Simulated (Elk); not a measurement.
# Magnetic state of CrBr2 from several starts, part 2 of 3

A self-consistent run ends on one state, which hangs on the start. Several orders of CrBr2 are started in Elk and their energies compared.

Elk 11.2.3 (patched build); PBE with U = 4.40 eV, J = 0.90 eV on Cr d; all-electron APW+lo, Dirac cores, scalar-relativistic bands.

So far, largest spin moment in the muffin-tin sphere (μB): step 2 (start 1: ferro +) 3.68.

### Step 3. Run 2 (antiferro q=(0,1/2,0) +-)

Another pattern of signs weighs the neighbour shells otherwise.

This order needs a doubled cell of 6 atoms. Its mesh is chosen so that both cells sample the same points.

The input, elk.in:

```
tasks
  0

xctype
  20

reducebf
  0.6

epsengy
  1e-05

maxscl
  100

rgkmax
  7.0

nempty
  12

swidth
  0.003

lmaxi
  3

spinpol
  .true.

sppath
  './'

avec
  7.07639883738 -3.46019246913 0.00000000000
  14.15279767475 6.92038493825 0.00000000000
  -1.37354176451 0.00000000000 12.21886707662

atoms
  2
  'Cr.in'
  2
  0.0000000000 0.0000000000 0.0000000000   0.000000 0.000000 -0.225000
  0.0000000000 0.5000000000 0.0000000000   0.000000 0.000000 0.225000
  'Br.in'
  4
  0.6457740000 0.3228870000 0.2332280000   0.000000 0.000000 0.000000
  0.6457740000 0.8228870000 0.2332280000   0.000000 0.000000 0.000000
  0.3542260000 0.1771130000 0.7667720000   0.000000 0.000000 0.000000
  0.3542260000 0.6771130000 0.7667720000   0.000000 0.000000 0.000000

ngridk
  6 3 6

dft+u
  1 1
  1 2 0.161697 0.033074
```

Run with:

```console
> OMP_NUM_THREADS=8 elk
```

Numbers of over 12 decimals in the logs are rounded to 6 here.

The log of the run:

```text
Warning(gndstate): forces or DFT+U at lmaxo under 8 : 6
  [figures from our tests cut]: type lmaxo 8 and lmaxapw 10

--- INFO.OUT ---
┌─────────────────────────┐
│ Elk code version 11.2.3 │
└─────────────────────────┘

All units are atomic (Hartree, Bohr, etc.)

┌─────────────────────────────────────────────────┐
│ Ground-state run starting from atomic densities │
└─────────────────────────────────────────────────┘

Lattice vectors :
   7.076398837      -3.460192469       0.000000000
   14.15279767       6.920384938       0.000000000
  -1.373541765       0.000000000       12.21886708

Species : 1 (Cr)
 parameters loaded from : Cr.in
 name : chromium
 nuclear charge    :   -24.00000000
 electronic charge :    24.00000000
 atomic mass :    94783.09202
 muffin-tin radius :    2.379756054
 number of radial points in muffin-tin :    993
 inner part over the whole radius :   0.9882574539E-02
 number on inner part of muffin-tin    :    699
 approximate nuclear radius :   0.6987106690E-04
 number of mesh points to nuclear radius :    328
 atomic positions (lattice), magnetic fields (Cartesian) :
  1 :   0.00000000  0.00000000  0.00000000    0.00000000  0.00000000 -0.22500000
  2 :   0.00000000  0.50000000  0.00000000    0.00000000  0.00000000  0.22500000

Species : 2 (Br)
 parameters loaded from : Br.in
 name : bromine
 nuclear charge    :   -35.00000000
 electronic charge :    35.00000000
 atomic mass :    145656.0816
 muffin-tin radius :    2.379756054
 number of radial points in muffin-tin :    993
 inner part over the whole radius :   0.9958642376E-02
 number on inner part of muffin-tin    :    703
 approximate nuclear radius :   0.7858070945E-04
 number of mesh points to nuclear radius :    344
 atomic positions (lattice), magnetic fields (Cartesian) :
  1 :  -0.35422600  0.32288700  0.23322800    0.00000000  0.00000000  0.00000000
  2 :  -0.35422600 -0.17711300  0.23322800    0.00000000  0.00000000  0.00000000
  3 :   0.35422600  0.17711300 -0.23322800    0.00000000  0.00000000  0.00000000
  4 :   0.35422600 -0.32288700 -0.23322800    0.00000000  0.00000000  0.00000000

Total number of atoms per unit cell :    6
Total muffin-tin volume :    338.7171456
 ratio of muffin-tin to unit cell volume :   0.2830307943

Spin treatment :
 spin-polarised
 global magnetic field (Cartesian) :    0.000000000       0.000000000       0.000000000
 collinear magnetisation in z-direction

Number of Bravais lattice symmetries :    2
Number of crystal symmetries         :    2
Crystal has inversion symmetry
Real symmetric eigensolver will be used

k-point grid :      6     3     6
k-point offset :    0.000000000       0.000000000       0.000000000
k-point set is reduced with full crystal symmetry group
Total number of k-points :       56

Muffin-tin radius times maximum |G+k| :    7.000000000
 using average radius
Maximum |G+k| for APW functions       :    2.941477967
Maximum (1/2)|G+k|²                   :    4.326146314
Maximum |G| for potential and density :    12.00000000
Constant for pseudocharge density :    7
 order of it for each species :   14  14
 order of it for pair densities of each species (exact exchange by exxq0 0: 14) :   10  10
Radial integration step length :    1

G-vector grid sizes :     32    63    48
Number of G-vectors :    34873

Maximum angular momentum used for
 APW functions            :    8
 outer part of muffin-tin :    6
 inner part of muffin-tin :    3

Number of empty states         :     72
Total number of valence states :    242
Total number of core states    :     92

Third-order local-orbitals added for an l without core states : T
Total number of local-orbitals :    126

Exchange-correlation functional :     20     0     0
 Perdew-Burke-Ernzerhof, Phys. Rev. Lett. 77, 3865 (1996)
 gradient requirement :    1
 generalised gradient approximation (GGA)

DFT+U calculation
 fully localised limit (FLL)
 see Phys. Rev. B 52, R5467 (1995)
 species : 1 (Cr), l = 2, U =   0.16169700, J =   0.03307400

Smearing type :    3
 Fermi-Dirac
Smearing width :   0.3000000000E-02
Effective electronic temperature (K) :    947.3250744

Mixing type :    3
 Broyden mixing, J. Phys. A: Math. Gen. 17, L317 (1984)

Kohn-Sham potential initialised from atomic data

┌──────────────────────────────┐
│ Self-consistent loop started │
└──────────────────────────────┘

┌─────────────────┐
│ Loop number : 1 │
└─────────────────┘

Energies :
 Fermi                       :     0.67603086182955E-01
 sum of occupied eigenvalues :     -7314.1768013975
 electron kinetic            :      12809.922979849
 core electron kinetic       :      11670.089639637
 Coulomb                     :     -24873.067215838
 Coulomb potential           :     -19514.326567705
 nuclear-nuclear             :     -1347.1173797894
 electron-nuclear            :     -27562.869348347
 Hartree                     :      4036.9195122984
 Madelung                    :     -15115.903931986
 xc potential                :     -609.49523400796
 xc effective B-field        :    -0.405218
 external B-field            :      0.000000
 exchange                    :     -457.17678844284
 correlation                 :     -8.960085
 DFT+U                       :     0.331981
 electron entropic           :    -0.18892805722402E-02
 total energy                :     -12528.951018297
 (external B-field energy excluded from total)

Density of states at Fermi energy :    53.70832951
 (states/Hartree/unit cell)

Estimated indirect band gap :   0.9998682171E-02
 from k-point 26 to k-point 56
Estimated direct band gap   :   0.1142861181E-01
 at k-point 20

Charges :
 core                        :    92.00000000
 valence                     :    96.00000000
 interstitial                :    9.800631021
 muffin-tins (core leakage)
  species : 1 (Cr)
   atom 1                    :    21.97383433     ( -0.2229967091E-06)
   atom 2                    :    21.97478323     ( -0.2229967091E-06)
  species : 2 (Br)
   atom 1                    :    33.56262936     (  0.2635938355E-04)
   atom 2                    :    33.56274635     (  0.2635938354E-04)
   atom 3                    :    33.56274635     (  0.2635938354E-04)
   atom 4                    :    33.56262936     (  0.2635938355E-04)
 total in muffin-tins        :    178.1993690
 total calculated charge     :    188.0002912
 total charge                :    188.0000000
 error                       :   0.2912162889E-03

Moments :
 interstitial                :  -0.1928941774E-03
 muffin-tins
  species : 1 (Cr)
   atom 1                    :    3.136733916
   atom 2                    :   -3.137176259
  species : 2 (Br)
   atom 1                    :  -0.2125303810E-01
   atom 2                    :   0.2118523412E-01
   atom 3                    :   0.2118523412E-01
   atom 4                    :  -0.2125303810E-01
 total in muffin-tins        :  -0.5779512507E-03
 total moment                :  -0.7708454281E-03

[... earlier loops left out ...]

┌──────────────────┐
│ Loop number : 24 │
└──────────────────┘

Energies :
 Fermi                       :     0.99271398964567E-01
 sum of occupied eigenvalues :     -7297.3450480804
 electron kinetic            :      12816.308838372
 core electron kinetic       :      11668.817881448
 Coulomb                     :     -24878.169579310
 Coulomb potential           :     -19506.255038071
 nuclear-nuclear             :     -1347.1173797894
 electron-nuclear            :     -27580.963783385
 Hartree                     :      4049.9115838643
 Madelung                    :     -15125.042060274
 xc potential                :     -606.85488759368
 xc effective B-field        :    -0.543960
 external B-field            :      0.000000
 exchange                    :     -458.01534885090
 correlation                 :     -8.958535
 DFT+U                       :     0.434239
 electron entropic           :    -0.24204393279045E-07
 total energy                :     -12528.400386327
 (external B-field energy excluded from total)

Density of states at Fermi energy :   0.1628851185E-03
 (states/Hartree/unit cell)

Estimated indirect band gap :   0.8828383012E-01
 from k-point 54 to k-point 12
Estimated direct band gap   :   0.9093410740E-01
 at k-point 20

Charges :
 core                        :    92.00000000
 valence                     :    96.00000000
 interstitial                :    9.201780222
 muffin-tins (core leakage)
  species : 1 (Cr)
   atom 1                    :    22.43841370     ( -0.2229970057E-06)
   atom 2                    :    22.43841413     ( -0.2229969489E-06)
  species : 2 (Br)
   atom 1                    :    33.48034797     (  0.2647254672E-04)
   atom 2                    :    33.48034801     (  0.2647254640E-04)
   atom 3                    :    33.48034801     (  0.2647254640E-04)
   atom 4                    :    33.48034797     (  0.2647254672E-04)
 total in muffin-tins        :    178.7982198
 total calculated charge     :    188.0007556
 total charge                :    188.0000000
 error                       :   0.7556062001E-03

Moments :
 interstitial                :   0.3340109056E-05
 muffin-tins
  species : 1 (Cr)
   atom 1                    :    3.662270734
   atom 2                    :   -3.662272268
  species : 2 (Br)
   atom 1                    :  -0.1008321707E-01
   atom 2                    :   0.1008231296E-01
   atom 3                    :   0.1008231296E-01
   atom 4                    :  -0.1008321707E-01
 total in muffin-tins        :  -0.3341884853E-05
 total moment                :  -0.1775796577E-08

┌──────────────────────────────┐
│ Self-consistent loop stopped │
└──────────────────────────────┘

Warning : forces or DFT+U at lmaxo under 8 : 6

Wrote STATE.OUT
```

It took 10 min on 8 threads of Arm Neoverse V2, shared host; peak memory 1.2 GiB; 69 min of CPU time.

Spin moment in the muffin-tin sphere by atom:

```tsv
atom	spin moment in the muffin-tin sphere (μB)
Cr1	3.66
Cr2	-3.66
Br3	-0.01
Br4	0.01
Br5	0.01
Br6	-0.01
```

Read from the output:

| Property | Result |
| --- | --- |
| density of states at the Fermi level | 5.99e-6 states/eV/cell |
| moment between the spheres | 0 μB |
| magnetization | 0 μB |
| final state | antiferromagnetic |

It lies 12.7 meV a seeded atom under the first start, and its largest moment is 3.66 μB against 3.68 μB.

### Step 4. Start 3: no spin polarisation

A run without seeds gives the energy of the state without moments.

The input, elk.in:

```
tasks
  0

xctype
  20

epsengy
  1e-05

maxscl
  100

rgkmax
  7.0

nempty
  12

swidth
  0.003

lmaxi
  3

sppath
  './'

avec
  7.07639883738 -3.46019246913 0.00000000000
  7.07639883738 3.46019246913 0.00000000000
  -1.37354176451 0.00000000000 12.21886707662

atoms
  2
  'Cr.in'
  1
  0.0000000000 0.0000000000 0.0000000000   0.000000 0.000000 0.000000
  'Br.in'
  2
  0.6457740000 0.6457740000 0.2332280000   0.000000 0.000000 0.000000
  0.3542260000 0.3542260000 0.7667720000   0.000000 0.000000 0.000000

ngridk
  6 6 6

dft+u
  1 1
  1 2 0.161697 0.033074
```

Run with:

```console
> OMP_NUM_THREADS=8 elk
```

The log of the run:

```text
Warning(gndstate): forces or DFT+U at lmaxo under 8 : 6
  [figures from our tests cut]: type lmaxo 8 and lmaxapw 10

--- INFO.OUT ---
┌─────────────────────────┐
│ Elk code version 11.2.3 │
└─────────────────────────┘

All units are atomic (Hartree, Bohr, etc.)

┌─────────────────────────────────────────────────┐
│ Ground-state run starting from atomic densities │
└─────────────────────────────────────────────────┘

Lattice vectors :
   7.076398837      -3.460192469       0.000000000
   7.076398837       3.460192469       0.000000000
[...]
muffin-tins (core leakage)
  species : 1 (Cr)
   atom 1                    :    22.40978293     ( -0.2229977589E-06)
  species : 2 (Br)
   atom 1                    :    33.46915189     (  0.2643030690E-04)
   atom 2                    :    33.46915189     (  0.2643030690E-04)
 total in muffin-tins        :    89.34808672
 total calculated charge     :    94.00007107
 total charge                :    94.00000000
 error                       :   0.7107037423E-04

┌──────────────────────────────┐
│ Self-consistent loop stopped │
└──────────────────────────────┘

Warning : forces or DFT+U at lmaxo under 8 : 6

Wrote STATE.OUT

[key lines of the parts left out:]
total energy                :     -6264.0780301007
```

It took 100 s on 8 threads; peak memory 0.43 GiB; 12 min of CPU time.

Numbers from this step:

* density of states at the Fermi level: 4.50e-4 states/eV/cell
* final state: non-magnetic (no spin polarisation)

It lies 3312 meV a seeded atom over the first start.

### Step 5. The states side by side

These are free energies at a smearing of 0.0816 eV, so its entropy term is in the differences. They are divided by the number of seeded atoms, so that cells of unlike size compare. Wavevectors q in the names are fractions of the reciprocal vectors of the first run's cell.

Orders:

```tsv
start	final state	typed order kept	energy over the lowest (meV a seeded atom)	largest sphere moment (μB)	net moment (μB a primitive cell)	DOS at the Fermi level (states/eV a primitive cell)	mesh matched	CPU time (s)
ferro +	ferromagnetic	yes	12.69	3.677	4	0	yes	1093
antiferro q=(0,1/2,0) +-	antiferromagnetic	yes	0	3.662	0	0	yes	4154
no spin polarisation	non-magnetic	-	3324	0	0	4.50e-4	yes	726.2
```

(Continued in part 3 of 3.)

[Logs and program files are shortened in this print: banners, set-up blocks, solver, clock and traceback lines can be left out without a mark of their own.]

[Logs are printed without paths, hosts, clocks, repeated set-up lines and the standing remarks that a program may print on its own settings, such as how far it seeks lower states.]

[Hosts, paths, dates, database ids (printed as entryN), source tags and the programs' standing remarks are cut or masked in the printed files.]

[Where a cell is said to come from a database of computed structures, the database is the Materials Project.]
